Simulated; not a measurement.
# F_i (4-fold void) (+1) in a 72-atom cell of ZnF2 (P4_2/mnm)

How does the lattice of ZnF2 (P4_2/mnm) respond to F_i (4-fold void) at charge +1, and which states lie at the filling edge? The model is a cell of 72 host atoms with 1 F put in.

Program: an electronic-structure code. Level of theory: plane-wave PAW DFT, PBEsol; relaxation and single points of a defect supercell at fixed charge in a uniform background. Results are calculated unless marked as measured.

## (1) The structure

The cell holds 73 atoms: 24 Zn and 49 F. Its edges and angles: a = 9.434 Å, b = 9.434 Å, c = 9.386 Å, α = 90.0°, β = 90.0°, γ = 90.0°. It derives from ZnF2 (space group P4_2/mnm). Nearest the centre at fractional (0.250, 0.000, 0.250): F73 at 0.00 Å, F27 at 1.88 Å, F11 at 1.88 Å, F4 at 1.88 Å, F24 at 1.88 Å, Zn8 at 2.48 Å, Zn1 at 2.48 Å, Zn19 at 2.48 Å. The cell carries charge +1.

Screening for the image-charge correction: ε∞ = (2.57, 2.57, 2.68), ε0 = (8.79, 8.79, 6.75), from a response run on this crystal (DFPT, PBEsol) at that run's own cell.

The cell's shortest repeat is 9.4 Å.

The run is spin-polarised, with the moment locked to 2 μB.

## (2) Geometry, PBEsol

Random displacements of about 0.05 Å break the site symmetry at the start, so that the relaxation can reach a distorted minimum if there is one. Forces are taken at one point at (¼, ¼, ¼). The cell holds 1 electron fewer than the neutral one, with a uniform background that keeps it neutral on the whole. The moment is locked at 2 μB to get this spin state; other moments, where tried, are runs of their own.

A first try with fixed occupations did not converge (211 cycles in all, 12 min). This run has a Fermi–Dirac width of 0.01 eV.

Contents of qp1_M2.relax_smeared/input.yaml:

```yaml
crystal:
  lattice:
    - [9.43438626, 0.0, 0.0]
    - [0.0, 9.43438626, 0.0]
    - [0.0, 0.0, 9.38579051]
  atoms:
    - { symbol: Zn, position: [0.25, 0.25, 0.16666667] }
    - { symbol: Zn, position: [0.0, 0.0, 0.0] }
    - { symbol: F, position: [0.34808194, 0.34808194, 0.0] }
    - { symbol: F, position: [0.40191806, 0.09808194, 0.16666667] }
    - { symbol: F, position: [0.15191806, 0.15191806, 0.0] }
    - { symbol: F, position: [0.09808194, 0.40191806, 0.16666667] }
    - { symbol: Zn, position: [0.25, 0.25, 0.5] }
    - { symbol: Zn, position: [0.0, 0.0, 0.33333333] }
    - { symbol: F, position: [0.34808194, 0.34808194, 0.33333333] }
    - { symbol: F, position: [0.40191806, 0.09808194, 0.5] }
    - { symbol: F, position: [0.15191806, 0.15191806, 0.33333333] }
    - { symbol: F, position: [0.09808194, 0.40191806, 0.5] }
    - { symbol: Zn, position: [0.25, 0.25, 0.83333333] }
    - { symbol: Zn, position: [0.0, 0.0, 0.66666667] }
    - { symbol: F, position: [0.34808194, 0.34808194, 0.66666667] }
    - { symbol: F, position: [0.40191806, 0.09808194, 0.83333333] }
    - { symbol: F, position: [0.15191806, 0.15191806, 0.66666667] }
    - { symbol: F, position: [0.09808194, 0.40191806, 0.83333333] }
    - { symbol: Zn, position: [0.25, 0.75, 0.16666667] }
    - { symbol: Zn, position: [0.0, 0.5, 0.0] }
    - { symbol: F, position: [0.34808194, 0.84808194, 0.0] }
    - { symbol: F, position: [0.40191806, 0.59808194, 0.16666667] }
    - { symbol: F, position: [0.15191806, 0.65191806, 0.0] }
    - { symbol: F, position: [0.09808194, 0.90191806, 0.16666667] }
    - { symbol: Zn, position: [0.25, 0.75, 0.5] }
    - { symbol: Zn, position: [0.0, 0.5, 0.33333333] }
    - { symbol: F, position: [0.34808194, 0.84808194, 0.33333333] }
    - { symbol: F, position: [0.40191806, 0.59808194, 0.5] }
    - { symbol: F, position: [0.15191806, 0.65191806, 0.33333333] }
    - { symbol: F, position: [0.09808194, 0.90191806, 0.5] }
    - { symbol: Zn, position: [0.25, 0.75, 0.83333333] }
    - { symbol: Zn, position: [0.0, 0.5, 0.66666667] }
    - { symbol: F, position: [0.34808194, 0.84808194, 0.66666667] }
    - { symbol: F, position: [0.40191806, 0.59808194, 0.83333333] }
    - { symbol: F, position: [0.15191806, 0.65191806, 0.66666667] }
    - { symbol: F, position: [0.09808194, 0.90191806, 0.83333333] }
    - { symbol: Zn, position: [0.75, 0.25, 0.16666667] }
    - { symbol: Zn, position: [0.5, 0.0, 0.0] }
    - { symbol: F, position: [0.84808194, 0.34808194, 0.0] }
    - { symbol: F, position: [0.90191806, 0.09808194, 0.16666667] }
    - { symbol: F, position: [0.65191806, 0.15191806, 0.0] }
    - { symbol: F, position: [0.59808194, 0.40191806, 0.16666667] }
    - { symbol: Zn, position: [0.75, 0.25, 0.5] }
    - { symbol: Zn, position: [0.5, 0.0, 0.33333333] }
    - { symbol: F, position: [0.84808194, 0.34808194, 0.33333333] }
    - { symbol: F, position: [0.90191806, 0.09808194, 0.5] }
    - { symbol: F, position: [0.65191806, 0.15191806, 0.33333333] }
    - { symbol: F, position: [0.59808194, 0.40191806, 0.5] }
    - { symbol: Zn, position: [0.75, 0.25, 0.83333333] }
    - { symbol: Zn, position: [0.5, 0.0, 0.66666667] }
    - { symbol: F, position: [0.84808194, 0.34808194, 0.66666667] }
    - { symbol: F, position: [0.90191806, 0.09808194, 0.83333333] }
    - { symbol: F, position: [0.65191806, 0.15191806, 0.66666667] }
    - { symbol: F, position: [0.59808194, 0.40191806, 0.83333333] }
    - { symbol: Zn, position: [0.75, 0.75, 0.16666667] }
    - { symbol: Zn, position: [0.5, 0.5, 0.0] }
    - { symbol: F, position: [0.84808194, 0.84808194, 0.0] }
    - { symbol: F, position: [0.90191806, 0.59808194, 0.16666667] }
    - { symbol: F, position: [0.65191806, 0.65191806, 0.0] }
    - { symbol: F, position: [0.59808194, 0.90191806, 0.16666667] }
    - { symbol: Zn, position: [0.75, 0.75, 0.5] }
    - { symbol: Zn, position: [0.5, 0.5, 0.33333333] }
    - { symbol: F, position: [0.84808194, 0.84808194, 0.33333333] }
    - { symbol: F, position: [0.90191806, 0.59808194, 0.5] }
    - { symbol: F, position: [0.65191806, 0.65191806, 0.33333333] }
    - { symbol: F, position: [0.59808194, 0.90191806, 0.5] }
    - { symbol: Zn, position: [0.75, 0.75, 0.83333333] }
    - { symbol: Zn, position: [0.5, 0.5, 0.66666667] }
    - { symbol: F, position: [0.84808194, 0.84808194, 0.66666667] }
    - { symbol: F, position: [0.90191806, 0.59808194, 0.83333333] }
    - { symbol: F, position: [0.65191806, 0.65191806, 0.66666667] }
    - { symbol: F, position: [0.59808194, 0.90191806, 0.83333333] }
    - { symbol: F, position: [0.25, 0.0, 0.25] }
  host:
    repeats: [2, 2, 3]
    atoms:
      - { symbol: Zn, position: [0.5, 0.5, 0.5] }
      - { symbol: Zn, position: [0.0, 0.0, 0.0] }
      - { symbol: F, position: [0.69616388, 0.69616388, 0.0] }
      - { symbol: F, position: [0.80383612, 0.19616388, 0.5] }
      - { symbol: F, position: [0.30383612, 0.30383612, 0.0] }
      - { symbol: F, position: [0.19616388, 0.80383612, 0.5] }
total_charge: 1
basis:
  ecutwfc: 420
  xc_grid: 2
hamiltonian:
  xc: pbesol
kpoints:
  mp_grid: { grid: [1, 1, 1], shift: [0.25, 0.25, 0.25] }
magnetization:
  spin_polarized: true
  initial_magnetization: 2
  spin_locking: { lock_magnetization: hard }
scf:
  occupations: { method: fermi_dirac, width: 0.01 }
  max_iter: 60
output:
  forces: true
  charged_corrections:
    epsilon: [2.57, 2.57, 2.68]
    static_epsilon: [8.79, 8.79, 6.75]
    defect_position: [0.25, 0.0, 0.25]
relax:
  f_tol: 0.02
  max_steps: 80
  random_displacement: { amplitude: 0.05, seed: 7032 }
checkpoint:
  write: "../qp1_M2.relax_smeared.run"
  compress: false
  write_wavefunctions: true
  write_every: 100000
```

Started as:

```
$ dft run input.yaml --threads 4 --pin off --max-ram 7536MiB --backend cpu --events-out ev --progress --plain --runs-dir out
```

Numbers of over 12 decimals in the logs are rounded to 6 here.

What it wrote:

```text
[... repeated set-up lines and file paths are left out, and long positions are rounded to six places ...]
Engine: dft, aarch64-unknown-linux-gnu
Pseudopotentials: kind: paw
Pseudopotential: Zn, paw, valence charge 12, recommended cutoff 420 eV (normal), Zn.paw
Pseudopotential: F, paw, valence charge 7, recommended cutoff 420 eV (normal), F.paw
Functional definition: PBEsol
  exchange = pbesol_x
  correlation = pbesol_c
Crystal: 73 atoms, lattice volume = 835.407 Å³
Basis set: ecut = 420 eV, 16327 PW (Γ), exchange–correlation on 128×128×128 points (8 copies of the dense FFT grid, shifted against one another)
Bands: 389, of which v1, the nominal top of the filled ones, is band 315 counted from 1 (314 counted from 0)
Symmetry: 1 space group operations
k-points: 1
Non-local potential: Zn, projectors of the file, l = 0: 2, l = 1: 2, l = 2: 3, l = 3: 1
Non-local potential: F, projectors of the file, l = 0: 2, l = 1: 2, l = 2: 1
PAW form: soft (Blöchl's): semilocal exchange-correlation on the pseudo side does not see the compensation charge
PAW frozen core: Zn, regenerated for the run's functional, and the local potential with it (the file was generated under x = pbe(κ = 0.804, μ = 0.219515), c = pbe(β = 0.066725))
PAW frozen core: F, regenerated for the run's functional, and the local potential with it (the file was generated under x = pbe(κ = 0.804, μ = 0.219515), c = pbe(β = 0.066725))
PAW one-centre angular grid: Zn, 590 points (default); XC on 64 Gauss nodes
PAW one-centre angular grid: F, 110 points (default); XC on 64 Gauss nodes
Initial density: superposition of atomic densities (chi_scale 0.1, normalization cell, long waves kept (reshape's long-wave potential 0.42 eV rms))
Starting moments: Σ|m| = 2 μB on 73 of 73 sites
Initial wavefunctions: pseudopotential atomic-orbital guess
Functional: x = pbesol(κ = 0.804, μ = 0.123457), c = pbesol(β = 0.046)
SCF iter   1: F=—  HF=-118080.925202 eV  |F-HF|=—  |Δ(HF+E_count)|=         —  Δρ=1.12e-1 (↑1.00e-1 ↓1.12e-1)  dr2=3.22e2  dr2_m=1.48e0  M=2.000 μB ∫|m|=2.024 μB  β_m=0.30  ethr=3.10e-3  ⟨swp⟩=6.0  Hψ=2984  notcnv=0  defer=21
preconditioner: auto → Resta (q_TF=auto, 2.603 Å⁻¹)  ε∞=4.3  [insulator: Δε(μ)=0.118 eV  Ē_g=17.859 eV  σ=0.010 eV  W_gap=0.99  n_scr=250 (ndim 8)  ℏωp=32.2 eV  f_vac=0.069  D(μ)=0.56/eV (n_scr^D=0)  ε∞_Penn≈4.3]
spin=Collinear: Resta preconditioning applied to the charge; magnetization (m = ρ↑ − ρ↓) channel mixes plain (no charge-response kernel on spin).
SCF iter   2: F=—  HF=-118016.768841 eV  |F-HF|=—  |Δ(HF+E_count)|=    6.42e1  Δρ=5.45e-2 (↑5.28e-2 ↓5.45e-2)  dr2=6.28e1  dr2_m=8.08e-1  M=2.000 μB ∫|m|=2.065 μB  β_m=0.34  ethr=3.10e-3  ⟨swp⟩=3.5  Hψ=1966  notcnv=0  defer=135
SCF iter   3: F=—  HF=-117999.919190 eV  |F-HF|=—  |Δ(HF+E_count)|=    1.68e1  Δρ=3.27e-2 (↑2.63e-2 ↓3.27e-2)  dr2=1.80e1  dr2_m=1.72e0  M=2.000 μB ∫|m|=2.136 μB  β_m=0.46  ethr=3.10e-3  ⟨swp⟩=2.0  Hψ=1536  notcnv=0  defer=138
SCF iter   4: F=—  HF=-117991.742463 eV  |F-HF|=—  |Δ(HF+E_count)|=    8.18e0  Δρ=1.26e-2 (↑9.35e-3 ↓1.26e-2)  dr2=3.63e0  dr2_m=2.17e-1  M=2.000 μB ∫|m|=2.121 μB  β_m=0.52  ethr=2.86e-3  ⟨swp⟩=3.0  Hψ=1489  notcnv=0  defer=138
SCF iter   5: F=—  HF=-117990.679901 eV  |F-HF|=—  |Δ(HF+E_count)|=    1.06e0  Δρ=8.94e-3 (↑4.03e-3 ↓8.94e-3)  dr2=8.77e-1  dr2_m=8.60e-2  M=2.000 μB ∫|m|=2.129 μB  β_m=0.49  ethr=5.77e-4  ⟨swp⟩=2.5  Hψ=1537  notcnv=0  defer=138
SCF iter   6: F=—  HF=-117990.727118 eV  |F-HF|=—  |Δ(HF+E_count)|=   4.72e-2  Δρ=4.04e-3 (↑2.50e-3 ↓4.04e-3)  dr2=1.66e-1  dr2_m=1.83e-2  M=2.000 μB ∫|m|=2.129 μB  β_m=0.75  ethr=1.39e-4  ⟨swp⟩=2.5  Hψ=1413  notcnv=0  defer=138
SCF iter   7: F=—  HF=-117990.917546 eV  |F-HF|=—  |Δ(HF+E_count)|=   1.90e-1  Δρ=3.79e-3 (↑2.02e-3 ↓3.79e-3)  dr2=1.87e-1  dr2_m=1.33e-2  M=2.000 μB ∫|m|=2.132 μB  β_m=0.59  ethr=2.63e-5  ⟨swp⟩=3.0  Hψ=1289  notcnv=0  defer=138
SCF iter   8: F=—  HF=-117990.889060 eV  |F-HF|=—  |Δ(HF+E_count)|=   2.85e-2  Δρ=2.13e-3 (↑5.38e-4 ↓2.13e-3)  dr2=7.00e-2  dr2_m=6.58e-3  M=2.000 μB ∫|m|=2.134 μB  β_m=0.65  ethr=2.63e-5  ⟨swp⟩=2.5  Hψ=1537  notcnv=0  defer=138
SCF iter   9: F=—  HF=-117990.891409 eV  |F-HF|=—  |Δ(HF+E_count)|=   2.35e-3  Δρ=2.39e-3 (↑5.00e-4 ↓2.39e-3)  dr2=4.12e-2  dr2_m=1.29e-2  M=2.000 μB ∫|m|=2.135 μB  β_m=0.53  ethr=1.11e-5  ⟨swp⟩=2.5  Hψ=943  notcnv=0  defer=138
SCF iter  10: F=—  HF=-117990.891188 eV  |F-HF|=—  |Δ(HF+E_count)|=   2.21e-4  Δρ=1.99e-3 (↑2.29e-4 ↓1.99e-3)  dr2=3.34e-2  dr2_m=8.57e-3  M=2.000 μB ∫|m|=2.135 μB  β_m=0.76  ethr=6.54e-6  ⟨swp⟩=2.0  Hψ=648  notcnv=0  defer=138
SCF iter  11: F=—  HF=-117990.890741 eV  |F-HF|=—  |Δ(HF+E_count)|=   4.47e-4  Δρ=8.51e-4 (↑2.15e-4 ↓8.51e-4)  dr2=6.59e-3  dr2_m=1.26e-3  M=2.000 μB ∫|m|=2.135 μB  β_m=0.69  ethr=5.31e-6  ⟨swp⟩=2.0  Hψ=988  notcnv=0  defer=138
SCF iter  12: F=—  HF=-117990.891984 eV  |F-HF|=—  |Δ(HF+E_count)|=   1.24e-3  Δρ=2.20e-4 (↑6.28e-5 ↓2.20e-4)  dr2=5.28e-4  dr2_m=7.82e-5  M=2.000 μB ∫|m|=2.135 μB  β_m=0.72  ethr=1.05e-6  ⟨swp⟩=2.0  Hψ=1275  notcnv=0  defer=138
SCF iter  13: F=—  HF=-117990.892029 eV  |F-HF|=—  |Δ(HF+E_count)|=   4.47e-5  Δρ=1.42e-4 (↑3.72e-5 ↓1.42e-4)  dr2=2.11e-4  dr2_m=3.39e-5  M=2.000 μB ∫|m|=2.135 μB  β_m=0.63  ethr=8.38e-8  ⟨swp⟩=2.0  Hψ=1266  notcnv=0  defer=138
[...]
relax step   6: F+E_penalty+E_count = -117993.78074124 eV  Δ(F+E_penalty+E_count) = -8.594e-2 eV  max|allowed force component| = 2.212e-1 eV/Å  Δτ_max = 0.2000 Å  (16 SCF iters, dr2 threshold 3.27e-5 eV, accepted)
relax step   7: F+E_penalty+E_count = -117993.81141906 eV  Δ(F+E_penalty+E_count) = -3.068e-2 eV  max|allowed force component| = 1.730e-1 eV/Å  Δτ_max = 0.1725 Å  (15 SCF iters, dr2 threshold 1.77e-5 eV, accepted)
relax step   8: F+E_penalty+E_count = -117993.82674584 eV  Δ(F+E_penalty+E_count) = -1.533e-2 eV  max|allowed force component| = 1.837e-1 eV/Å  Δτ_max = 0.2000 Å  (18 SCF iters, dr2 threshold 1.61e-5 eV, accepted)
relax step   9: F+E_penalty+E_count = -117993.83381490 eV  Δ(F+E_penalty+E_count) = -7.069e-3 eV  max|allowed force component| = 2.549e-2 eV/Å  Δτ_max = 0.0875 Å  (11 SCF iters, dr2 threshold 2.06e-5 eV, accepted)
relax step  10: F+E_penalty+E_count = -117993.83381660 eV  Δ(F+E_penalty+E_count) = -1.697e-6 eV  max|allowed force component| = 2.521e-2 eV/Å  Δτ_max = 0.0000 Å  (7 SCF iters, accepted)
[...]
relax step  11: F+E_penalty+E_count = -117993.83446852 eV  Δ(F+E_penalty+E_count) = -6.519e-4 eV  max|allowed force component| = 7.102e-3 eV/Å  Δτ_max = 0.0135 Å  (16 SCF iters, accepted)
NSCF: frozen V_eff on 1 k-points
the band table was solved once a step of the walk had ended and its energy, with any forces and stress, was formed, with the checks that follow a solve (2707 applications of the Hamiltonian). They found nothing against the state; [...]
SCF converged after 16 iterations
Stability checked in part: among states of this total moment the steps that led to this state did not find it unstable. No probe was made; neither looks for a lower state of another moment (fixed_total_moment; see scf.lower_state_search)
Magnetization: 2.0000 μB (316.0000 up, 314.0000 down)
Absolute magnetization: 2.1766 μB (∫|ρ↑−ρ↓|, with the PAW one-centre terms)
Spin contamination: 0.0026 ħ² per cell (⟨S²⟩ above its minimum at these occupations)
Per-site moments (μB) at R_I (Å): [(0.010955, 0.839342), (0.00778934, 0.833369), (0.010089, 0.836556), [... 70 left out ...]
Free energy (F): -117993.834469 eV
Harris-Foulkes:  -117993.834469 eV  (|F-HF|=2.29e-8)
Internal energy: -117993.817964 eV  (E = F + TS)
E sigma→0 (E₀):  -117993.826216 eV
Entropy (-TS):   -0.016504 eV (-0.226 meV/atom)
Fermi energy:    3.522884 (↑ 5.637127, ↓ 3.522634) eV
--- Per-component energies (eV) ---
  E_band       = -1340.135286
  E_kinetic    = 13203.716651
  E_local      = -69256.597997  (includes V_loc(G=0)·N_el)
  E_nonlocal   = 18620.610720
  E_hartree    = 27655.291473
  E_xc         = -7034.044221
  E_vxc        = -6136.525760  (∫ρ·V_xc dr)
  E_paw        = -52677.187307  (= ΣΔE_a)
  E_vpaw       = -13082.011776  (= ΣTr[D̂ρ^β])
  E_aug_tail   = 0.090093  (compensation charges beyond the density's cutoff)
  E_ewald      = -48526.913582
  E_core_change = 21.216207  (= ΣΔE_core)
  E_smearing   = -0.016504  (= −TS)
  E_closure    = 0.000000  (closes the sum)
  E_deformation_potential = 12.066425  (in the stress; not in F)
  Σ components = -117993.834469   (vs F -117993.834469, Δ=0.00e0)
--- Forces (eV/Å), atoms counted from 1 ---
  atom   1  Zn    -0.00337000     0.00552382    -0.00151715
  atom   2  Zn     0.00213622     0.00249998    -0.00155151
  [... 1 atom left out ...]
  atom   4  F     -0.00084458     0.00214728     0.00191551
  [... 3 atoms left out ...]
  atom   8  Zn    -0.00656753     0.00275857     0.00214488
  [... 2 atoms left out ...]
  atom  11  F     -0.00082557    -0.00399890    -0.00079135
  [... 7 atoms left out ...]
  atom  19  Zn    -0.00334502    -0.00710195     0.00055047
  [... 1 atom left out ...]
  atom  21  F      0.00135800    -0.00381785     0.00253290
  [... 2 atoms left out ...]
  atom  24  F      0.00428625    -0.00038422     0.00193327
  [... 2 atoms left out ...]
  atom  27  F     -0.00264217     0.00012681    -0.00245454
  [... 16 atoms left out ...]
  atom  44  Zn     0.00615700     0.00341875     0.00002342
  [... 28 atoms left out ...]
  atom  73  F     -0.00323017    -0.00701963    -0.00089815
  max |Σ_I F_I| component: 1.09e-5 eV/Å
--- Charged-cell corrections in eV (Makov–Payne, q = +1.000 e, ε = [8.790, 8.790, 6.750]) ---
  F (periodic)     = -117993.834469  (uncorrected; the corrections below are reported, never added to it)
  E_corr1          = +0.267975  (monopole, q²α_M/2ε̄L, of the cell on which ε is isotropic)
  F Makov-Payne    = -117993.566494  (F + E_corr1; no measured alignment; for a localised charge, not one spread in a band: unchecked)
  no potential alignment in this run, which stands beside a crystal: run the host's input off dft write-host-input, and read the two finished runs by dft place-levels (neither reads a slab, a wire or a sheet, whose cell leaves a vacuum)
--- Band table (eV) ---
  k-point 0 ↑: bands = ["-18.7752", "-18.0338", "-17.9258", "-17.8676", [... 381 left out ...] "17.2524", "17.2952", "17.3592", "17.4625"]
  k-point 0 ↓: bands = ["-18.1660", "-17.9655", "-17.8585", "-17.8403", [... 381 left out ...] "17.2604", "17.3036", "17.3711", "17.4682"]
--- Relaxed structure (11 steps of the walk, 11 accepted, 0 SCFs on fresh bases) ---
  F+E_penalty+E_count = -117993.83446852 eV   max|allowed force component| = 7.102e-3 eV/Å
  atoms:
    - { symbol: Zn, position: [0.246369, 0.247906, 0.167697] }
    - { symbol: Zn, position: [-0.006047, 0.003427, -0.001793] }
    [... 1 atom left out ...]
    - { symbol: F, position: [0.411998, 0.104672, 0.167759] }
    [... 3 atoms left out ...]
    - { symbol: Zn, position: [-0.005337, 0.003432, 0.336629] }
    [... 2 atoms left out ...]
    - { symbol: F, position: [0.140957, 0.162334, 0.338485] }
    [... 7 atoms left out ...]
    - { symbol: Zn, position: [0.263684, 0.751652, 0.167791] }
    [... 1 atom left out ...]
    - { symbol: F, position: [0.370252, 0.833672, -0.008652] }
    [... 2 atoms left out ...]
    - { symbol: F, position: [0.040211, 0.866078, 0.166842] }
    [... 2 atoms left out ...]
    - { symbol: F, position: [0.371371, 0.832365, 0.344489] }
    [... 16 atoms left out ...]
    - { symbol: Zn, position: [0.505686, -0.001318, 0.336645] }
    [... 28 atoms left out ...]
    - { symbol: F, position: [0.220774, -0.034266, 0.169303] }
```

It took 12 min on 4 threads of Arm Neoverse V1, shared host; peak memory 3.6 GiB; 46 min of CPU time.

Step by step:

| step | energy less that of the first step (eV) | largest force component (eV/Å) |
| --- | --- | --- |
| 1 | 0.0000 | 2.7901 |
| 2 | -1.5893 | 1.2477 |
| 3 | -2.3611 | 0.4675 |
| 4 | -2.6584 | 0.5012 |
| 5 | -2.8028 | 0.3011 |
| 6 | -2.8887 | 0.2212 |
| 7 | -2.9194 | 0.1730 |
| 8 | -2.9347 | 0.1837 |
| 9 | -2.9418 | 0.0255 |
| 10 | -2.9418 | 0.0252 |
| 11 | -2.9424 | 0.0071 |

The atoms that moved most (Å, from the sites as typed, ahead of the random displacement, the mean shift of all atoms taken out):

| atom | dx | dy | dz | length |
| --- | --- | --- | --- | --- |
| F73 | -0.277 | -0.319 | -0.756 | 0.866 |
| F24 | -0.547 | -0.334 | 0.003 | 0.641 |
| F27 | 0.219 | -0.144 | 0.106 | 0.283 |
| F21 | 0.208 | -0.132 | -0.080 | 0.259 |
| F11 | -0.104 | 0.102 | 0.049 | 0.154 |
| F5 | -0.099 | 0.095 | -0.024 | 0.140 |
| Zn19 | 0.128 | 0.020 | 0.012 | 0.130 |
| F63 | -0.099 | 0.053 | 0.052 | 0.124 |

The largest force component ends at 0.0071 eV/Å, within the tolerance of 0.02 eV/Å. The energy fell by 2.94 eV, counted from the randomly displaced start.

Neighbours of F73 at the end:

| atom | distance (Å) |
| --- | --- |
| F24 | 1.946 |
| Zn19 | 2.060 |
| F4 | 2.230 |
| F27 | 2.511 |
| F21 | 2.516 |
| F11 | 2.555 |
| F5 | 2.565 |
| Zn8 | 2.673 |
| Zn1 | 2.673 |
| Zn2 | 2.699 |

(Part 1 of 2 ends here.)

[Logs are printed without paths, hosts, clocks, repeated set-up lines and the standing remarks that a program may print on its own settings, such as how far it seeks lower states.]

[Hosts, paths, dates, database ids (printed as entryN), source tags and the programs' standing remarks are cut or masked in the printed files.]

[A defect's name tells the site on which it was built; relaxed atoms can leave that site.]

[For some hosts the program warned that the k-mesh of the response run may be too coarse for force constants and the static dielectric constant; such warnings are not shown here.]
